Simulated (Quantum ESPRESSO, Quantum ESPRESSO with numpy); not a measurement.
## Strain and the band edges of AgI

What does a small strain do to the gap and valleys of AgI?

Main program and level: Quantum ESPRESSO 7.5; DFT PBE, scalar-relativistic, plane waves, PseudoDojo norm-conserving pseudopotentials, table sr-pbe-0.4.1-standard.

This is a report of a sequence of runs, with most program output left out.

The database entry behind the starting cell differs from later determinations by our own check (about 0.3 % short), so it need not match the best structure at ambient conditions.

### Step 1. Set-up

It takes space group F-43m (No. 216, cubic). The conventional cell has a = 6.473 Å, b = 6.473 Å, c = 6.473 Å, α = 90.00°, β = 90.00°, γ = 90.00°. Nearest to Ag lie 4 I at 2.80 Å. Nearest to I lie 4 Ag at 2.80 Å. Farther neighbours and most contacts between anions are not listed.

### Step 2. Ground state

The self-consistent density of the unstrained cell, on which its band runs build.

scf.in

```
&control
   calculation = 'scf'
   prefix = 'x'
   outdir = './tmp'
   pseudo_dir = './pseudo'
   tprnfor = .true.
   tstress = .true.
/
&system
   ibrav = 0
   nat = 2
   ntyp = 2
   ecutwfc = 82.0
   occupations = 'fixed'
   nbnd = 15
/
&electrons
   conv_thr = 1.0d-12
   mixing_beta = 0.7
   electron_maxstep = 100
/
ATOMIC_SPECIES
 Ag    107.8682  Ag.upf
 I     126.9045  I.upf
CELL_PARAMETERS angstrom
     0.000000000    3.236500000    3.236500000
     3.236500000    0.000000000    3.236500000
     3.236500000    3.236500000    0.000000000
ATOMIC_POSITIONS crystal
 Ag     0.000000000   0.000000000   0.000000000
 I      0.750000000   0.750000000   0.750000000
K_POINTS automatic
 8 8 8 0 0 0
```

Run with:

```sh
> OMP_NUM_THREADS=1 mpirun -n 4 pw.x -nk 4 -in scf.in > scf.out
```

It took 14 s on 4 MPI ranks of Arm Neoverse V2, shared host; peak memory 0.1 GiB.

Numbers from this step:

- free energy: -4570.8263 eV
- energy per atom: -2285.4131 eV
- volume per atom: 33.90 Å³
- pressure: 2.245 GPa
- gap on the ground-state mesh: 1.339 eV

At this level the gap is 1.34 eV on the k-mesh of the self-consistent run, which can miss the band edges.

### Step 3. Curvature at the band edges

The curvature is taken from levels at small steps around each extremum, in 13 directions and at two step lengths.

bands.in

```
&control
  verbosity = 'high'
   calculation = 'bands'
   prefix = 'x'
   outdir = './tmp'
   pseudo_dir = './pseudo'
/
&system
  nbnd = 21
   ibrav = 0
   nat = 2
   ntyp = 2
   ecutwfc = 82.0
   occupations = 'fixed'
/
&electrons
  diago_full_acc = .true.
  diago_thr_init = 1.0d-9
   conv_thr = 1.0d-12
   mixing_beta = 0.7
   electron_maxstep = 100
/
ATOMIC_SPECIES
 Ag    107.8682  Ag.upf
 I     126.9045  I.upf
CELL_PARAMETERS angstrom
     0.000000000    3.236500000    3.236500000
     3.236500000    0.000000000    3.236500000
     3.236500000    3.236500000    0.000000000
ATOMIC_POSITIONS crystal
 Ag     0.000000000   0.000000000   0.000000000
 I      0.750000000   0.750000000   0.750000000
K_POINTS crystal
 106
   0.000000000  0.000000000  0.000000000 1
   0.000000000  0.004120840  0.004120840 1
   0.004120840  0.000000000  0.004120840 1
   0.004120840  0.004120840  0.000000000 1
   0.002913874  0.002913874  0.005827748 1
  -0.002913874  0.002913874  0.000000000 1
   0.002913874  0.005827748  0.002913874 1
  -0.002913874  0.000000000  0.002913874 1
      [... 98 more points cut here ...]
```

Run with:

```sh
> OMP_NUM_THREADS=1 mpirun -n 4 pw.x -nk 4 -in bands.in > bands.out
```

Wall time 24 s (4 MPI ranks); peak memory 0.08 GiB.

Numbers from this step:

```yaml
gap: 1.339 eV
least_direct_gap_at_the_extrema: 1.339 eV
```

Principal masses from central differences at 0.008 and 0.03 1/Å; none where several bands meet, where no mass tensor could be fitted or where the gap at the point is too small for a parabola; 0.04 and 0.08 1/Å away from Γ, extrapolated to zero step, since the plane-wave count jumps with k. Band extrema:

```
      band  point  k1  k2  k3  valleys in the zone  degeneracy  E - E_VBM (eV)  direct gap there (eV)  m1 (m_e)  m2 (m_e)  m3 (m_e)  DOS mass of one valley (m_e)  conductivity mass (m_e)  non-parabolicity (1/eV)
conduction      Γ   0   0   0                    1           1           1.339                  1.339     0.167     0.167     0.167                         0.167                    0.167                        -
   valence      Γ   0   0   0                    1           3               0                  1.339         -         -         -                             -                        -                        -
```

The refined gap is 1.339 eV, within a few meV of the value on the ground-state mesh. The valence top is threefold here, which spin–orbit coupling would split.

### Step 4. Ground state of the strained cell: uniform, +1 %

Uniform scaling of the cell gives the volume potentials and the stiffness against it.

The cell differs from the one that the last finished run ended in (a 4.577 → 4.623 Å, b 4.577 → 4.623 Å, c 4.577 → 4.623 Å).

Edit scf.in of step 2 so:

```diff
@@ -17,3 +17,3 @@
 &electrons
-   conv_thr = 1.0d-12
+   conv_thr = 1.0d-10
    mixing_beta = 0.7
@@ -25,5 +25,5 @@
 CELL_PARAMETERS angstrom
-     0.000000000    3.236500000    3.236500000
-     3.236500000    0.000000000    3.236500000
-     3.236500000    3.236500000    0.000000000
+     0.000000000    3.268865000    3.268865000
+     3.268865000    0.000000000    3.268865000
+     3.268865000    3.268865000    0.000000000
 ATOMIC_POSITIONS crystal
@@ -32,2 +32,2 @@
 K_POINTS automatic
- 8 8 8 0 0 0
+ 6 6 6 0 0 0
```

Run with:

```sh
> OMP_NUM_THREADS=1 mpirun -n 4 pw.x -nk 4 -in scf.in > scf.out
```

Wall time 9.9 s (4 MPI ranks); peak memory 0.27 GiB.

The run ends at a pressure of 1.21 GPa.

### Step 5. Strained cell: uniform, +1 %

The levels at the band extrema in this cell.

bands.in

```
&control
  verbosity = 'high'
   calculation = 'bands'
   prefix = 'x'
   outdir = './tmp'
   pseudo_dir = './pseudo'
/
&system
  nbnd = 21
   ibrav = 0
   nat = 2
   ntyp = 2
   ecutwfc = 82.0
   occupations = 'fixed'
/
&electrons
  diago_full_acc = .true.
  diago_thr_init = 1.0d-9
   conv_thr = 1.0d-10
   mixing_beta = 0.7
   electron_maxstep = 100
/
ATOMIC_SPECIES
 Ag    107.8682  Ag.upf
 I     126.9045  I.upf
CELL_PARAMETERS angstrom
     0.000000000    3.268865000    3.268865000
     3.268865000    0.000000000    3.268865000
     3.268865000    3.268865000    0.000000000
ATOMIC_POSITIONS crystal
 Ag     0.000000000   0.000000000   0.000000000
 I      0.750000000   0.750000000   0.750000000
K_POINTS crystal
 2
   0.000000000  0.000000000  0.000000000 1
   0.000000000  0.000000000  0.000000000 1
```

Run with:

```sh
> OMP_NUM_THREADS=1 mpirun -n 4 pw.x -nk 4 -in bands.in > bands.out
```

The job ended after 1.7 s (4 MPI ranks; peak memory 0.27 GiB).

From the highest filled level of the list; bands 1 to 13 are filled. Levels at the listed points:

```
k1  k2  k3  band 11 (eV)  band 12 (eV)  band 13 (eV)  band 14 (eV)  band 15 (eV)  band 16 (eV)
 0   0   0             0             0             0          1.34         5.809         5.809
 0   0   0             0             0             0          1.34         5.809         5.809
```

### Step 6. Ground state of the strained cell: uniform, -1 %

The opposite sign, so that central differences cancel the even orders.

The cell differs from the one that the last finished run ended in (a 4.623 → 4.531 Å, b 4.623 → 4.531 Å, c 4.623 → 4.531 Å).

Edit scf.in of step 4 so:

```diff
@@ -25,5 +25,5 @@
 CELL_PARAMETERS angstrom
-     0.000000000    3.268865000    3.268865000
-     3.268865000    0.000000000    3.268865000
-     3.268865000    3.268865000    0.000000000
+     0.000000000    3.204135000    3.204135000
+     3.204135000    0.000000000    3.204135000
+     3.204135000    3.204135000    0.000000000
 ATOMIC_POSITIONS crystal
```

Run with:

```sh
> OMP_NUM_THREADS=1 mpirun -n 4 pw.x -nk 4 -in scf.in > scf.out
```

It took 6.2 s on 4 MPI ranks; peak memory 0.27 GiB; 24 s of CPU time.

The run ends at a pressure of 3.49 GPa.

### Step 7. Strained cell: uniform, -1 %

Edit bands.in of step 5 so:

```diff
@@ -26,5 +26,5 @@
 CELL_PARAMETERS angstrom
-     0.000000000    3.268865000    3.268865000
-     3.268865000    0.000000000    3.268865000
-     3.268865000    3.268865000    0.000000000
+     0.000000000    3.204135000    3.204135000
+     3.204135000    0.000000000    3.204135000
+     3.204135000    3.204135000    0.000000000
 ATOMIC_POSITIONS crystal
```

Run with:

```sh
> OMP_NUM_THREADS=1 mpirun -n 4 pw.x -nk 4 -in bands.in > bands.out
```

It took 1.5 s on 4 MPI ranks; peak memory 0.27 GiB.

From the highest filled level of the list; bands 1 to 13 are filled. Levels at the listed points:

```
k1  k2  k3  band 11 (eV)  band 12 (eV)  band 13 (eV)  band 14 (eV)  band 15 (eV)  band 16 (eV)
 0   0   0             0             0             0         1.339         5.703         5.703
 0   0   0             0             0             0         1.339         5.703         5.703
```

### Step 8. Ground state of the strained cell: along z, +1 %

A stretch along z lowers the symmetry: it can split degenerate edges and shift valleys on the z axis against those on x and y.

The cell differs from the one that the last finished run ended in (a 4.531 → 4.600 Å, b 4.531 → 4.600 Å, c 4.531 → 4.577 Å, γ 60.0 → 59.7°).

Edit scf.in of step 6 so:

```diff
@@ -25,5 +25,5 @@
 CELL_PARAMETERS angstrom
-     0.000000000    3.204135000    3.204135000
-     3.204135000    0.000000000    3.204135000
-     3.204135000    3.204135000    0.000000000
+     0.000000000    3.236500000    3.268865000
+     3.236500000    0.000000000    3.268865000
+     3.236500000    3.236500000    0.000000000
 ATOMIC_POSITIONS crystal
```

Run with:

```sh
> OMP_NUM_THREADS=1 mpirun -n 4 pw.x -nk 4 -in scf.in > scf.out
```

The job ended after 15 s (4 MPI ranks; peak memory 0.27 GiB; 61 s of CPU time).

The run ends at a pressure of 1.89 GPa.

### Step 9. Strained cell: along z, +1 %

Edit bands.in of step 7 so:

```diff
@@ -26,5 +26,5 @@
 CELL_PARAMETERS angstrom
-     0.000000000    3.204135000    3.204135000
-     3.204135000    0.000000000    3.204135000
-     3.204135000    3.204135000    0.000000000
+     0.000000000    3.236500000    3.268865000
+     3.236500000    0.000000000    3.268865000
+     3.236500000    3.236500000    0.000000000
 ATOMIC_POSITIONS crystal
```

Run with:

```sh
> OMP_NUM_THREADS=1 mpirun -n 4 pw.x -nk 4 -in bands.in > bands.out
```

Run time: 1.8 s. Hardware: 4 MPI ranks; peak memory 0.27 GiB; 6.7 s of CPU time.

From the highest filled level of the list; bands 1 to 13 are filled. Levels at the listed points:

```
k1  k2  k3  band 11 (eV)  band 12 (eV)  band 13 (eV)  band 14 (eV)  band 15 (eV)  band 16 (eV)
 0   0   0       -0.0183             0             0         1.333          5.76         5.774
 0   0   0       -0.0183             0             0         1.333          5.76         5.774
```

### Step 10. Ground state of the strained cell: along z, -1 %

The cell differs from the one that the last finished run ended in (a 4.600 → 4.554 Å, b 4.600 → 4.554 Å, α 60.2 → 59.8°, β 60.2 → 59.8°, γ 59.7 → 60.3°).

Edit scf.in of step 8 so:

```diff
@@ -25,4 +25,4 @@
 CELL_PARAMETERS angstrom
-     0.000000000    3.236500000    3.268865000
-     3.236500000    0.000000000    3.268865000
+     0.000000000    3.236500000    3.204135000
+     3.236500000    0.000000000    3.204135000
      3.236500000    3.236500000    0.000000000
```

Run with:

```sh
> OMP_NUM_THREADS=1 mpirun -n 4 pw.x -nk 4 -in scf.in > scf.out
```

It took 13 s on 4 MPI ranks; peak memory 0.27 GiB.

The run ends at a pressure of 2.65 GPa.

### Step 11. Strained cell: along z, -1 %

Edit bands.in of step 9 so:

```diff
@@ -26,4 +26,4 @@
 CELL_PARAMETERS angstrom
-     0.000000000    3.236500000    3.268865000
-     3.236500000    0.000000000    3.268865000
+     0.000000000    3.236500000    3.204135000
+     3.236500000    0.000000000    3.204135000
      3.236500000    3.236500000    0.000000000
```

Run with:

```sh
> OMP_NUM_THREADS=1 mpirun -n 4 pw.x -nk 4 -in bands.in > bands.out
```

Wall time 1.6 s (4 MPI ranks); peak memory 0.27 GiB; 6.1 s of CPU time.

From the highest filled level of the list; bands 1 to 13 are filled. Levels at the listed points:

```
k1  k2  k3  band 11 (eV)  band 12 (eV)  band 13 (eV)  band 14 (eV)  band 15 (eV)  band 16 (eV)
 0   0   0       -0.0181       -0.0181             0         1.327         5.723         5.723
 0   0   0       -0.0181       -0.0181             0         1.327         5.723         5.723
```

### Step 12. Ground state of the strained cell: shear along [111], +1 %

A shear along [111] gives the trigonal potential and C44. The ions follow it, since the sublattices can shift against each other.

The cell differs from the one that the last finished run ended in (a 4.554 → 4.623 Å, b 4.554 → 4.623 Å, c 4.577 → 4.623 Å, α 59.8 → 58.7°, β 59.8 → 58.7°, γ 60.3 → 58.7°).

relax.in

```
&control
   calculation = 'relax'
   prefix = 'x'
   outdir = './tmp'
   pseudo_dir = './pseudo'
   tprnfor = .true.
   tstress = .true.
   forc_conv_thr = 1.5d-04
   etot_conv_thr = 1.0d-06
   nstep = 40
/
&system
   ibrav = 0
   nat = 2
   ntyp = 2
   ecutwfc = 82.0
   occupations = 'fixed'
   nbnd = 15
/
&electrons
   conv_thr = 1.0d-10
   mixing_beta = 0.7
   electron_maxstep = 100
/
&ions
/
ATOMIC_SPECIES
 Ag    107.8682  Ag.upf
 I     126.9045  I.upf
CELL_PARAMETERS angstrom
     0.064730000    3.268865000    3.268865000
     3.268865000    0.064730000    3.268865000
     3.268865000    3.268865000    0.064730000
ATOMIC_POSITIONS crystal
 Ag     0.000000000   0.000000000   0.000000000
 I      0.750000000   0.750000000   0.750000000
K_POINTS automatic
 6 6 6 0 0 0
```

Run with:

```sh
> OMP_NUM_THREADS=1 mpirun -n 4 pw.x -nk 4 -in relax.in > relax.out
```

It took 79 s on 4 MPI ranks; peak memory 0.27 GiB.

The relaxation ends 2.6 meV an atom lower, with a largest force of 2.0e-4 eV/Å.

### Step 13. Strained cell: shear along [111], +1 %

Edit bands.in of step 11 so:

```diff
@@ -26,8 +26,8 @@
 CELL_PARAMETERS angstrom
-     0.000000000    3.236500000    3.204135000
-     3.236500000    0.000000000    3.204135000
-     3.236500000    3.236500000    0.000000000
+     0.064730000    3.268865000    3.268865000
+     3.268865000    0.064730000    3.268865000
+     3.268865000    3.268865000    0.064730000
 ATOMIC_POSITIONS crystal
- Ag     0.000000000   0.000000000   0.000000000
- I      0.750000000   0.750000000   0.750000000
+ Ag    -0.002826100  -0.002826100  -0.002826100
+ I      0.752826100   0.752826100   0.752826100
 K_POINTS crystal
```

Run with:

```sh
> OMP_NUM_THREADS=1 mpirun -n 4 pw.x -nk 4 -in bands.in > bands.out
```

Wall time 1.9 s (4 MPI ranks); peak memory 0.27 GiB; 7.3 s of CPU time.

From the highest filled level of the list; bands 1 to 13 are filled. Levels at the listed points:

```
k1  k2  k3  band 11 (eV)  band 12 (eV)  band 13 (eV)  band 14 (eV)  band 15 (eV)  band 16 (eV)
 0   0   0       -0.0341             0             0         1.326         5.567         5.862
 0   0   0       -0.0341             0             0         1.326         5.567         5.862
```

### Step 14. Ground state of the strained cell: shear along [111], -1 %

The same strain reversed: the difference of the two runs gives the linear term.

The cell differs from the one that the last finished run ended in (a 4.623 → 4.532 Å, b 4.623 → 4.532 Å, c 4.623 → 4.532 Å, α 58.7 → 61.3°, β 58.7 → 61.3°, γ 58.7 → 61.3°).

Edit relax.in of step 12 so:

```diff
@@ -30,5 +30,5 @@
 CELL_PARAMETERS angstrom
-     0.064730000    3.268865000    3.268865000
-     3.268865000    0.064730000    3.268865000
-     3.268865000    3.268865000    0.064730000
+    -0.064730000    3.204135000    3.204135000
+     3.204135000   -0.064730000    3.204135000
+     3.204135000    3.204135000   -0.064730000
 ATOMIC_POSITIONS crystal
```

Run with:

```sh
> OMP_NUM_THREADS=1 mpirun -n 4 pw.x -nk 4 -in relax.in > relax.out
```

Elapsed: 61 s, on 4 MPI ranks; peak memory 0.27 GiB; 4 min of CPU time.

The relaxation ends 3.0 meV an atom lower, with a largest force of 1.8e-4 eV/Å.

### Step 15. Strained cell: shear along [111], -1 %

Edit bands.in of step 13 so:

```diff
@@ -26,8 +26,8 @@
 CELL_PARAMETERS angstrom
-     0.064730000    3.268865000    3.268865000
-     3.268865000    0.064730000    3.268865000
-     3.268865000    3.268865000    0.064730000
+    -0.064730000    3.204135000    3.204135000
+     3.204135000   -0.064730000    3.204135000
+     3.204135000    3.204135000   -0.064730000
 ATOMIC_POSITIONS crystal
- Ag    -0.002826100  -0.002826100  -0.002826100
- I      0.752826100   0.752826100   0.752826100
+ Ag     0.003007627   0.003007627   0.003007627
+ I      0.746992373   0.746992373   0.746992373
 K_POINTS crystal
```

Run with:

```sh
> OMP_NUM_THREADS=1 mpirun -n 4 pw.x -nk 4 -in bands.in > bands.out
```

Wall time 1.7 s (4 MPI ranks); peak memory 0.27 GiB; 6.4 s of CPU time.

From the highest filled level of the list; bands 1 to 13 are filled. Levels at the listed points:

```
k1  k2  k3  band 11 (eV)  band 12 (eV)  band 13 (eV)  band 14 (eV)  band 15 (eV)  band 16 (eV)
 0   0   0       -0.0103       -0.0103             0         1.331          5.66          5.66
 0   0   0       -0.0103       -0.0103             0         1.331          5.66          5.66
```

### Step 16. Deformation potentials

Levels of different cells share no zero. Differences between bands need none; single edges are taken against the potential at the nuclei and a deep semicore band.

This step: DFT PBE, scalar-relativistic, plane waves, PseudoDojo norm-conserving pseudopotentials, table sr-pbe-0.4.1-standard (Quantum ESPRESSO with numpy post-processing).

Numbers from this step:

```yaml
bulk_modulus: 38 GPa
conduction_volume_potential: -4.117 eV, from the deepest semicore band
valence_volume_potential: -4.135 eV, from the deepest semicore band
c11: 40.7 GPa
c12: 36.6 GPa
c44: 6.8 GPa
shear_deformation_potential_b: -0.607 eV (Bir-Pikus, valence band at Γ)
shear_deformation_potential_d: -0.428 eV (Bir-Pikus, valence band at Γ)
effective_acoustic_potentials: 4.12, 4.46 eV, electrons and holes, as the scattering model takes them: the volume part, with a shear part where a uniaxial potential or b and d were obtained; below cubic symmetry the r.m.s. over the strain directions that were run, each counted once
volume_deformation_potential_of_the_gap: 0.018 eV, dE_gap/dlnV
pressure_coefficient_of_the_gap: -0.5 meV/GPa
```

Central differences at +-0.01; hydro per unit volume strain; trig: xy = yz = xz; mean over a degenerate set; potential at the nuclei: smooth potential under a Gaussian of 0.2 Å, mean over atoms; neither reference gives absolute potentials. Deformation, by row:

```
strain        band  point  kx (Å⁻¹)  ky (Å⁻¹)  kz (Å⁻¹)  dE/d(strain), from the electrostatic potential at the nuclei (eV)  the same from the deepest semicore band (eV)  lowest branch less the mean (eV)  highest branch less the mean (eV)
 hydro  conduction      Γ         0         0         0                                                             -3.796                                        -4.117                                 -                                  -
 hydro     valence      Γ         0         0         0                                                             -3.814                                        -4.135                                 0                                  0
    zz  conduction      Γ         0         0         0                                                             -3.792                                        -4.115                                 -                                  -
    zz     valence      Γ         0         0         0                                                             -3.809                                        -4.132                            -1.215                              0.607
  trig  conduction      Γ         0         0         0                                                             -0.021                                        -0.017                                 -                                  -
  trig     valence      Γ         0         0         0                                                              0.013                                         0.017                            -1.482                              0.741
```

One per cent more volume, by uniform scaling, moves the gap of 1.34 eV by +0 meV.

### Step 17. Summary of results

* bulk modulus: 38 GPa
* conduction volume potential: -4.117 eV, from the deepest semicore band
* valence volume potential: -4.135 eV, from the deepest semicore band
* C11: 40.7 GPa
* C12: 36.6 GPa
* C44: 6.8 GPa
* shear deformation potential b: -0.607 eV (Bir-Pikus, valence band at Γ)
* shear deformation potential d: -0.428 eV (Bir-Pikus, valence band at Γ)
* effective acoustic potentials: 4.12, 4.46 eV, electrons and holes, as the scattering model takes them: the volume part, with a shear part where a uniaxial potential or b and d were obtained; below cubic symmetry the r.m.s. over the strain directions that were run, each counted once
* volume deformation potential of the gap: 0.018 eV, dE_gap/dlnV
* pressure coefficient of the gap: -0.5 meV/GPa

**Reading.** The gap changes by 0.02 eV per unit of uniform volume strain, and by 0 meV per GPa of hydrostatic pressure. The gap hardly moves with uniform scaling of the cell. Differences between bands need no reference. Shifts of a single edge depend on the reference, and neither one used here is absolute. Spin–orbit coupling is left out, which can shift and split bands of the heavier elements.

[Launcher and loader lines and one remark on files are left out of these logs.]

[Logs are printed without paths, hosts, clocks, repeated set-up lines and the standing remarks that a program may print on its own settings, such as how far it seeks lower states.]

[Hosts, paths, dates, database ids (printed as entryN), source tags and the programs' standing remarks are cut or masked in the printed files.]
